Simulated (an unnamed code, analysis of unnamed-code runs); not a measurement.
# NbPO5 (P4/nmm), nudged elastic band: H turning about O (q = +1), part 2 of 4

Wanted: path and barrier of a jump of H in NbPO5 (P4/nmm) at charge +1. The case: H turning about O, in a cell of 28 host atoms with 1 H put in.

unnamed code; plane-wave PAW DFT, PBEsol; nudged elastic band between two relaxed defect structures at fixed charge in a uniform background.

So far: The starting structure; Relaxation of the start point, charge +1.

## Step 3: Relaxation of the end point, charge +1

Level of this step: plane-wave PAW DFT, PBEsol; relaxation of all atoms of a defect supercell at fixed charge in a uniform background (unnamed code).

The end point is relaxed in the same cell and settings, so that the two energies compare.

qp1.end/input.yaml

```yaml
crystal:
  lattice:
    - [0.0, 6.44834403, 4.0730392]
    - [6.44834403, 0.0, 4.0730392]
    - [6.44834403, 6.44834403, 0.0]
  atoms:
    - { symbol: Nb, position: [0.36070695, 0.86070695, 0.63929305] }
    - { symbol: Nb, position: [0.86070695, 0.36070695, 0.13929305] }
    - { symbol: Nb, position: [0.13929305, 0.63929305, 0.36070695] }
    - { symbol: Nb, position: [0.63929305, 0.13929305, 0.86070695] }
[... 5 atom lines left out ...]
    - { symbol: O, position: [0.76061048, 0.95569416, 0.04430584] }
    - { symbol: O, position: [0.45569416, 0.26061048, 0.73938952] }
    - { symbol: O, position: [0.95569416, 0.76061048, 0.23938952] }
    - { symbol: O, position: [0.35644939, 0.85644939, 0.14355061] }
    - { symbol: O, position: [0.85644939, 0.35644939, 0.64355061] }
[... 2 atom lines left out ...]
    - { symbol: O, position: [0.26061048, 0.45569416, 0.23938952] }
    - { symbol: O, position: [0.76061048, 0.95569416, 0.73938952] }
    - { symbol: O, position: [0.45569416, 0.26061048, 0.04430584] }
    - { symbol: O, position: [0.95569416, 0.76061048, 0.54430584] }
[... 8 atom lines left out ...]
    - { symbol: H, position: [0.711169, 0.317966, 0.682034] }
total_charge: 1
basis:
  ecutwfc: 420
  xc_grid: 2
hamiltonian:
  xc: pbesol
kpoints:
  mp_grid: { grid: [1, 1, 1] }
scf:
  occupations: { method: fixed }
  max_iter: 100
output:
  forces: true
relax:
  f_tol: 0.015
  max_steps: 70
  random_displacement: { amplitude: 0.03, seed: 167 }
```

Run with:

```console
$ dft run input.yaml --threads 4 --pin off --max-ram 7536MiB --backend cpu --events-out ev --progress --plain --runs-dir out
```

Numbers of over 12 decimals in the logs are rounded to 6 here.

What it wrote:

```text
[...]
Crystal: 29 atoms, lattice volume = 338.723 Å³
Basis set: ecut = 420 eV, 6633 PW (Γ), exchange–correlation on 108×108×128 points (8 copies of the dense FFT grid, shifted against one another)
Bands: 125, of which v1, the nominal top of the filled ones, is band 96 counted from 1 (95 counted from 0)
Symmetry: 1 space group operations
k-points: 1
[...]
SCF iter   1: F=—  HF=-32194.686560 eV  |F-HF|=—  |Δ(HF+E_count)|=         —  Δρ=1.64e-2  dr2=9.50e-1  ethr=1.77e-3  ⟨swp⟩=5.0  Hψ=456  notcnv=0  defer=25
[...]
SCF iter   9: F=-32194.432026 eV  HF=-32194.432026 eV  |F-HF|=1.21e-8  |Δ(HF+E_count)|=   4.87e-6  Δρ=2.99e-5  dr2=2.77e-6  ethr=2.93e-9  ⟨swp⟩=5.0  Hψ=401  notcnv=0
SCF 1 converged in 9 iterations: F = -32194.432026 eV  dr2 = 2.77e-6
[...]
- { symbol: Nb, position: [0.145657, 0.646412, 0.360320] }
    - { symbol: Nb, position: [0.618447, 0.118144, 0.888955] }
    - { symbol: P, position: [0.240861, 0.244211, 0.760379] }
    - { symbol: P, position: [0.752749, 0.750133, 0.257310] }
    - { symbol: P, position: [0.248888, 0.249618, 0.257643] }
    - { symbol: P, position: [0.742902, 0.741891, 0.762217] }
    - { symbol: O, position: [0.255716, 0.445860, 0.548077] }
    - { symbol: O, position: [0.761636, 0.945004, 0.045896] }
    - { symbol: O, position: [0.436545, 0.255858, 0.762983] }
    - { symbol: O, position: [0.953702, 0.774711, 0.247364] }
    - { symbol: O, position: [0.365429, 0.867548, 0.132262] }
    - { symbol: O, position: [0.842882, 0.358447, 0.609899] }
    - { symbol: O, position: [0.135559, 0.638119, 0.867148] }
    - { symbol: O, position: [0.637087, 0.141047, 0.372945] }
[...]
- { symbol: O, position: [0.235104, 0.049530, 0.465697] }
    - { symbol: O, position: [0.728141, 0.545705, 0.973632] }
    - { symbol: O, position: [0.237528, 0.035851, 0.773311] }
    - { symbol: O, position: [0.755898, 0.533880, 0.278756] }
    - { symbol: H, position: [0.834083, 0.387293, 0.493108] }
[key lines of the parts left out:]
SCF converged after 6 iterations
Free energy (F): -32201.978826 eV
Fermi energy:    5.650845 eV
```

Run time: 30 s. Hardware: 4 threads of AMD EPYC 7R13 (Zen 3), shared host; peak memory 0.56 GiB; 1.7 min of CPU time.

Relaxation path:

```csv
step,energy less that of the first step (eV),largest force component (eV/Å)
1,0.0000,22.0390
2,-4.7496,7.5504
3,-6.4286,3.3941
4,-7.0357,1.6952
5,-7.2602,2.2651
6,-7.3946,0.3124
7,-7.3528,0.8648
8,-7.4172,0.2184
9,-7.4337,0.1756
10,-7.4521,0.3352
11,-7.4766,0.8624
12,-7.5215,0.2973
13,-7.5188,0.6772
14,-7.5359,0.1402
15,-7.5445,0.0863
16,-7.5446,0.0869
17,-7.5462,0.0423
18,-7.5466,0.0219
19,-7.5467,0.0185
20,-7.5468,0.0112
```

Relaxation steps 7, 13 were tried and not accepted.

The atoms that moved most (Å, from the sites as typed, ahead of the random displacement, the mean shift of all atoms taken out):

```csv
atom,dx,dy,dz,length
H29,-0.770,-0.432,0.786,1.182
O14,-0.203,-0.311,-0.044,0.374
O28,0.051,0.217,0.028,0.225
Nb4,0.047,0.041,-0.168,0.180
O11,0.123,0.022,-0.095,0.157
O12,0.144,0.032,0.052,0.156
O26,0.126,0.037,-0.037,0.137
O20,-0.004,0.107,-0.084,0.136
```

Neighbours of H29 at the end:

```csv
atom,distance (Å)
O14,0.992
O28,1.956
O12,2.400
Nb4,2.432
O11,2.473
P6,2.483
O23,2.528
O17,2.548
```

Numbers from this step:

- free energy: -32201.9788 eV
- largest move from the ideal geometry of this structure, a common shift of the far atoms taken out: 1.237 Å

The relaxation gained 7.547 eV and ended with a largest force component of 0.011 eV/Å. The end lies within 1 meV of the start.

(Part 2 of 4 ends here.)

[Logs are printed without paths, hosts, clocks, repeated set-up lines and the standing remarks that a program may print on its own settings, such as how far it seeks lower states.]

[Hosts, paths, dates, database ids (printed as entryN), source tags and the programs' standing remarks are cut or masked in the printed files.]
